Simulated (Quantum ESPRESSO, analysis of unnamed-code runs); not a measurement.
# MgF2 (P4_2/mnm), nudged elastic band: V_F hop (2.8 Å) (q = 0) (Quantum ESPRESSO), part 3 of 3

Aim: the barrier of one jump in MgF2 (P4_2/mnm) at charge 0: V_F hop (2.8 Å). The model is a cell of 72 host atoms with 1 F taken out; F is the atom that moves.

Quantum ESPRESSO 7.5; Quantum ESPRESSO plane-wave DFT, PBEsol, GBRV 1.5 PBEsol potentials; nudged elastic band between two relaxed defect structures.

So far: Starting point; Relaxation of the start point, charge 0; Relaxation of the end point, charge 0.

**4. Nudged elastic band, charge 0**

3 movable images are laid between the ends by interpolation. Each image feels the true force across the path and a spring force along it. The highest image is set to climb to the top of the path.

This step: Quantum ESPRESSO plane-wave DFT, PBEsol, GBRV 1.5 PBEsol potentials; nudged elastic band between two relaxed defect structures.

neb.in

```
BEGIN
BEGIN_PATH_INPUT
&PATH
  restart_mode = 'from_scratch'
  string_method = 'neb'
  nstep_path = 45
  ds = 1.5
  opt_scheme = 'broyden'
  num_of_images = 5
  k_max = 0.3
  k_min = 0.2
  CI_scheme = 'auto'
  path_thr = 0.06
/
END_PATH_INPUT
BEGIN_ENGINE_INPUT
&CONTROL
  prefix = 'pwscf'
  outdir = './tmp'
  pseudo_dir = './pseudo'
  disk_io = 'low'
/
&SYSTEM
  ibrav = 0
  nat = 71
  ntyp = 2
  ecutwfc = 36
  ecutrho = 288
  nbnd = 289
  occupations = 'fixed'
  nspin = 2
  starting_magnetization(1) = 0.05
  starting_magnetization(2) = 0.0714
  tot_magnetization = 1
  nosym = .true.
/
&ELECTRONS
  conv_thr = 7d-08
  electron_maxstep = 100
  mixing_beta = 0.3
/
ATOMIC_SPECIES
Mg    24.3050 mg_pbesol_v1.4.uspp.F.UPF
F     18.9984 f_pbesol_v1.4.uspp.F.UPF
CELL_PARAMETERS angstrom
   9.1949209707    0.0000000000    0.0000000000
   0.0000000000    9.1949209707    0.0000000000
   0.0000000000    0.0000000000    9.1306547925
BEGIN_POSITIONS
FIRST_IMAGE
ATOMIC_POSITIONS crystal
Mg     0.2488832623    0.2496459485    0.1662850147
Mg    -0.0003042700   -0.0006139231   -0.0001562642
F      0.3480016932    0.3477794222   -0.0001650349
F      0.4006370019    0.0984709114    0.1668384851
F      0.1501916530    0.1515274187   -0.0003163931
F      0.0977251429    0.4014641029    0.1663925344
Mg     0.2492778194    0.2501792784    0.4997314221
Mg    -0.0006124564   -0.0002496605    0.3334364038
F      0.3475988231    0.3489471512    0.3327685488
F      0.4008328416    0.0986528801    0.5000352372
F      0.1507009734    0.1514239382    0.3331797273
F      0.0968450363    0.4006768017    0.4996226706
Mg     0.2488881799    0.2497548584    0.8332600542
Mg    -0.0006866675   -0.0002139713    0.6662907201
F      0.3473545897    0.3492394242    0.6666234035
F      0.4007756294    0.0985123377    0.8331042585
F      0.1505319392    0.1515910585    0.6663456905
F      0.0977481235    0.4015508289    0.8332466627
Mg     0.2499325814    0.7498097960    0.1663522879
Mg    -0.0005290970    0.5001526477   -0.0002317090
F      0.3478564953    0.8490877040   -0.0000702475
F      0.4011773684    0.5984830661    0.1650428494
F      0.1505587104    0.6519151173   -0.0001156194
F      0.0984159593    0.9014557904    0.1668775622
Mg     0.2503395587    0.7493605889    0.4998178276
Mg    -0.0007488090    0.4998943032    0.3331479901
F      0.3489922285    0.8475170087    0.3336212391
F      0.1519710598    0.6505616614    0.3335328574
F      0.0984573650    0.9012514942    0.4999262625
Mg     0.2498526003    0.7499117820    0.8334098052
Mg    -0.0006541763    0.4999049034    0.6663855527
F      0.3492430234    0.8473675457    0.6662869079
F      0.4009950142    0.5983692038    0.8349318935
F      0.1520116978    0.6506388983    0.6661832937
F      0.0983451593    0.9014037572    0.8327355195
Mg     0.7499974839    0.2496428759    0.1664227724
Mg     0.4993689214    0.0002753329   -0.0000043866
F      0.8481799301    0.3485000870   -0.0001572651
F      0.9010839460    0.0982430289    0.1666169714
F      0.6511305245    0.1513648584   -0.0000118360
F      0.5984048764    0.4010239278    0.1662374713
Mg     0.7489411131    0.2505131243    0.4998649531
Mg     0.4997023512    0.0002647669    0.3334328446
F      0.8472643800    0.3488861021    0.3333769808
F      0.9004425386    0.0985616053    0.4998855578
F      0.6504048748    0.1523534962    0.3332635171
F      0.5954332099    0.4036582986    0.5000635492
Mg     0.7499450677    0.2497047821    0.8333606731
Mg     0.4999213463    0.0002340489    0.6665902403
F      0.8473698350    0.3489419297    0.6664221958
F      0.9008769713    0.0980786810    0.8331668052
F      0.6506168837    0.1523925720    0.6664718220
F      0.5981541633    0.4008180032    0.8336117442
Mg     0.7493325461    0.7499861427    0.1664927249
Mg     0.4999857241    0.4990761027   -0.0000403212
F      0.8481804617    0.8484109622    0.0000725562
F      0.9007342652    0.5981966835    0.1665054689
F      0.6512235954    0.6511331412   -0.0000517113
F      0.5979832095    0.9016546930    0.1667034489
Mg     0.7490862600    0.7498131773    0.5000207540
Mg     0.4993391311    0.4997621866    0.3313427384
F      0.8480393048    0.8481061093    0.3332706517
F      0.9007041818    0.5985769307    0.4998560538
F      0.6501360915    0.6515164040    0.3332382376
F      0.5990987768    0.9026494938    0.4999443212
Mg     0.7494935671    0.7501183917    0.8334979528
Mg     0.4991470001    0.5000662421    0.6685502555
F      0.8479088932    0.8483015026    0.6666496262
F      0.9009409043    0.5986000352    0.8329930141
F      0.6502090690    0.6516431207    0.6668258097
F      0.5984880985    0.9019466850    0.8334192826
INTERMEDIATE_IMAGE
ATOMIC_POSITIONS crystal
Mg     0.2489677422    0.2497290417    0.1663375781
Mg    -0.0002305022   -0.0004654123   -0.0001268720
[... 69 atom lines left out ...]
INTERMEDIATE_IMAGE
ATOMIC_POSITIONS crystal
Mg     0.2490457023    0.2498051544    0.1663866887
Mg    -0.0001573270   -0.0003219033   -0.0000935619
[... 69 atom lines left out ...]
INTERMEDIATE_IMAGE
ATOMIC_POSITIONS crystal
Mg     0.2491274263    0.2498842484    0.1664307402
Mg    -0.0000587295   -0.0001724469   -0.0000554830
[... 69 atom lines left out ...]
LAST_IMAGE
ATOMIC_POSITIONS crystal
Mg     0.2492186480    0.2499743858    0.1664848880
Mg     0.0000161686   -0.0000079276   -0.0000098565
[... 12 atom lines left out ...]
F      0.3478467461    0.3490474980    0.6664473093
[... 9 atom lines left out ...]
Mg     0.2494246402    0.7500442610    0.4998760132
[... 6 atom lines left out ...]
F      0.3471268084    0.8492252227    0.6665962297
F      0.4019450163    0.5992067673    0.8326686004
[... 13 atom lines left out ...]
F      0.5984889898    0.4021161815    0.4999899613
[... 5 atom lines left out ...]
F      0.5987461905    0.4020703790    0.8325911849
[... 6 atom lines left out ...]
Mg     0.7490105752    0.7499204392    0.4978120426
Mg     0.4993416560    0.4999332353    0.3328604374
[... 2 atom lines left out ...]
F      0.6505220024    0.6516073005    0.3316298271
F      0.5979533240    0.9014465954    0.4997357696
[... 1 atom line left out ...]
Mg     0.5000125657    0.5003741832    0.6662784987
[... 2 atom lines left out ...]
F      0.4017488427    0.5990664607    0.4999883237
F      0.5977765337    0.9012773254    0.8334491318
END_POSITIONS
K_POINTS gamma
END_ENGINE_INPUT
END
```

Run with:

```console
> OMP_NUM_THREADS=1 mpirun -n 4 neb.x -ni 2 -inp neb.in > neb.out
```

The program printed:

```text
[shortened: banners, details of potentials and solvers, and blank lines are left out]
[banner, memory and clock lines left out]
     path-images division:  nimage    =       2
     initial path length           =  5.3176 bohr
     initial inter-image distance  =  1.3294 bohr
     string_method                 =    neb
     restart_mode                  =    from_scratch
     opt_scheme                    =    broyden
     num_of_images                 =    5
     nstep_path                    =    45
     CI_scheme                     =    auto
     first_last_opt                =    F
     use_freezing                  =    F
     ds                            =    1.5000 a.u.
     k_max                         =    0.3000 a.u.
     k_min                         =    0.2000 a.u.
     path_thr                      =    0.0600 eV / A
     ------------------------------ iteration   1 ------------------------------
     Message from routine setup:
     the system is metallic, specify occupations
     Message from routine setup:
     the system is metallic, specify occupations
     Message from routine setup:
     the system is metallic, specify occupations
     activation energy (->) =   2.151150 eV
     activation energy (<-) =   2.150459 eV
     image        energy (eV)        error (eV/A)        frozen
         1     -72023.3354591            0.019295            T
         2     -72022.1501544            3.298161            F
         3     -72021.1843090            4.165702            F
         4     -72022.2342167            3.530985            F
         5     -72023.3347683            0.018951            T
     climbing image =  3
     path length          =  5.318 bohr
     inter-image distance =  1.329 bohr
     ------------------------------ iteration   2 ------------------------------
     Message from routine setup:
     the system is metallic, specify occupations
     Message from routine setup:
     the system is metallic, specify occupations
     activation energy (->) =   1.737271 eV
     activation energy (<-) =   1.736580 eV
     image        energy (eV)        error (eV/A)        frozen
         1     -72023.3354591            0.019295            T
         2     -72022.4333308            0.848401            F
         3     -72021.5981881            0.750991            F
         4     -72022.4787496            1.216300            F
         5     -72023.3347683            0.018951            T
     climbing image =  3
     path length          =  5.437 bohr
[...]
------------------------------ iteration   3 ------------------------------
     Message from routine setup:
     the system is metallic, specify occupations
     Message from routine setup:
     the system is metallic, specify occupations
     activation energy (->) =   1.641815 eV
     activation energy (<-) =   1.641125 eV
     image        energy (eV)        error (eV/A)        frozen
         1     -72023.3354591            0.019295            T
         2     -72022.4631800            0.566890            F
         3     -72021.6936436            0.513263            F
         4     -72022.5070798            0.731453            F
         5     -72023.3347683            0.018951            T
     climbing image =  3
     path length          =  5.453 bohr
[...]
------------------------------ iteration   4 ------------------------------
     Message from routine setup:
     the system is metallic, specify occupations
     Message from routine setup:
     the system is metallic, specify occupations
     activation energy (->) =   1.540460 eV
     activation energy (<-) =   1.539770 eV
     image        energy (eV)        error (eV/A)        frozen
         1     -72023.3354591            0.019295            T
         2     -72022.4968780            0.263109            F
         3     -72021.7949987            0.256547            F
         4     -72022.5504393            0.334861            F
         5     -72023.3347683            0.018951            T
     climbing image =  3
     path length          =  5.552 bohr
[...]
------------------------------ iteration   5 ------------------------------
     Message from routine setup:
     the system is metallic, specify occupations
     Message from routine setup:
     the system is metallic, specify occupations
     activation energy (->) =   1.513116 eV
     activation energy (<-) =   1.512425 eV
     image        energy (eV)        error (eV/A)        frozen
         1     -72023.3354591            0.019295            T
         2     -72022.5223275            0.210883            F
         3     -72021.8223431            0.229737            F
         4     -72022.5873006            0.199949            F
         5     -72023.3347683            0.018951            T
     climbing image =  3
     path length          =  5.593 bohr
[...]
------------------------------ iteration   6 ------------------------------
     Message from routine setup:
     the system is metallic, specify occupations
     Message from routine setup:
     the system is metallic, specify occupations
     activation energy (->) =   1.469107 eV
     activation energy (<-) =   1.468416 eV
     image        energy (eV)        error (eV/A)        frozen
         1     -72023.3354591            0.019295            T
         2     -72022.5598181            0.134499            F
         3     -72021.8663522            0.139238            F
         4     -72022.6500936            0.113011            F
         5     -72023.3347683            0.018951            T
     climbing image =  3
     path length          =  5.695 bohr
[...]
------------------------------ iteration   7 ------------------------------
     Message from routine setup:
     the system is metallic, specify occupations
     Message from routine setup:
     the system is metallic, specify occupations
     activation energy (->) =   1.450020 eV
     activation energy (<-) =   1.449329 eV
     image        energy (eV)        error (eV/A)        frozen
         1     -72023.3354591            0.019295            T
         2     -72022.5661935            0.108217            F
         3     -72021.8854391            0.129711            F
         4     -72022.6724864            0.100900            F
         5     -72023.3347683            0.018951            T
     climbing image =  3
     path length          =  5.771 bohr
[...]
------------------------------ iteration   8 ------------------------------
     Message from routine setup:
     the system is metallic, specify occupations
     Message from routine setup:
     the system is metallic, specify occupations
     activation energy (->) =   1.444634 eV
     activation energy (<-) =   1.443943 eV
     image        energy (eV)        error (eV/A)        frozen
         1     -72023.3354591            0.019295            T
         2     -72022.5638363            0.058515            F
         3     -72021.8908253            0.085472            F
         4     -72022.6742058            0.079342            F
         5     -72023.3347683            0.018951            T
     climbing image =  3
     path length          =  5.779 bohr
[...]
------------------------------ iteration   9 ------------------------------
     Message from routine setup:
     the system is metallic, specify occupations
     Message from routine setup:
     the system is metallic, specify occupations
     activation energy (->) =   1.439961 eV
     activation energy (<-) =   1.439270 eV
     image        energy (eV)        error (eV/A)        frozen
         1     -72023.3354591            0.019295            T
         2     -72022.5633095            0.052520            F
         3     -72021.8954982            0.066837            F
         4     -72022.6774497            0.066847            F
         5     -72023.3347683            0.018951            T
     climbing image =  3
     path length          =  5.794 bohr
[...]
------------------------------ iteration  10 ------------------------------
     Message from routine setup:
     the system is metallic, specify occupations
     Message from routine setup:
     the system is metallic, specify occupations
     activation energy (->) =   1.435417 eV
     activation energy (<-) =   1.434727 eV
     image        energy (eV)        error (eV/A)        frozen
         1     -72023.3354591            0.019295            T
         2     -72022.5626000            0.045238            F
         3     -72021.9000416            0.050514            F
         4     -72022.6797327            0.052174            F
         5     -72023.3347683            0.018951            T
     climbing image =  3
     path length          =  5.807 bohr
     inter-image distance =  1.452 bohr
     neb: convergence achieved in  10 iterations
```

Hardware: 4 MPI ranks of Intel Xeon Platinum 8259CL at 2.50GHz (Skylake/Cascade Lake), shared host.

Images along the path:

| image | path (Å) | energy (eV) | F70: x, y, z (Å) |
| --- | --- | --- | --- |
| 0 | 0.000 | 0.0000 | 5.979, 5.992, 6.089 |
| 1 | 0.849 | 0.7729 | 5.388, 6.091, 5.571 |
| 2 | 1.545 | 1.4354 | 4.887, 6.023, 5.135 |
| 3 | 2.232 | 0.6557 | 4.327, 5.877, 4.830 |
| 4 | 3.073 | 0.0007 | 3.694, 5.508, 4.565 |

This step gave:

| Property | Result |
| --- | --- |
| barrier forward | 1.435 eV |
| barrier backward | 1.435 eV |
| end less start | 6.91e-4 eV |
| hop length | 2.788 Å |

The band met its tolerance of 0.06 eV/Å after 10 iterations, with image 2 on top (the start counts as 0). F70, which moves farthest between the ends, has 3 Mg at 1.97 to 1.99 Å nearest at the start and 2 Mg at 1.89 to 2.14 Å at the top.

**5. What came out**

```
barrier forward                         : 1.44 eV
barrier backward                        : 1.43 eV
end less start                          : 0.00 eV
hop length                              : 2.79 Å
band iterations, as the log counts them : 10
```

In words: The top of the band lies 1.44 eV above the start and 1.43 eV above the end, which are alike in energy and neighbours. No record shows where the unpaired electron stands at the top, which bears on this barrier. With an assumed prefactor of 1e13 per second it gives one hop a second along this one path at about 560 K; whether such hops link up through the crystal wasn't checked. The order of the top as a saddle was not checked for all atoms, so a bent path could be lower. What this leaves open: sampling at the zone centre alone can move energies of charged and open-shell states by tenths of an eV or more in cells of this size; PBEsol makes the gap too small and tends to spread out bound carriers. The cutoff of 36 Ry is under the 40 Ry advised for these potentials.

[Logs are printed without paths, hosts, clocks, repeated set-up lines and the standing remarks that a program may print on its own settings, such as how far it seeks lower states.]

[Hosts, paths, dates, database ids (printed as entryN), source tags and the programs' standing remarks are cut or masked in the printed files.]
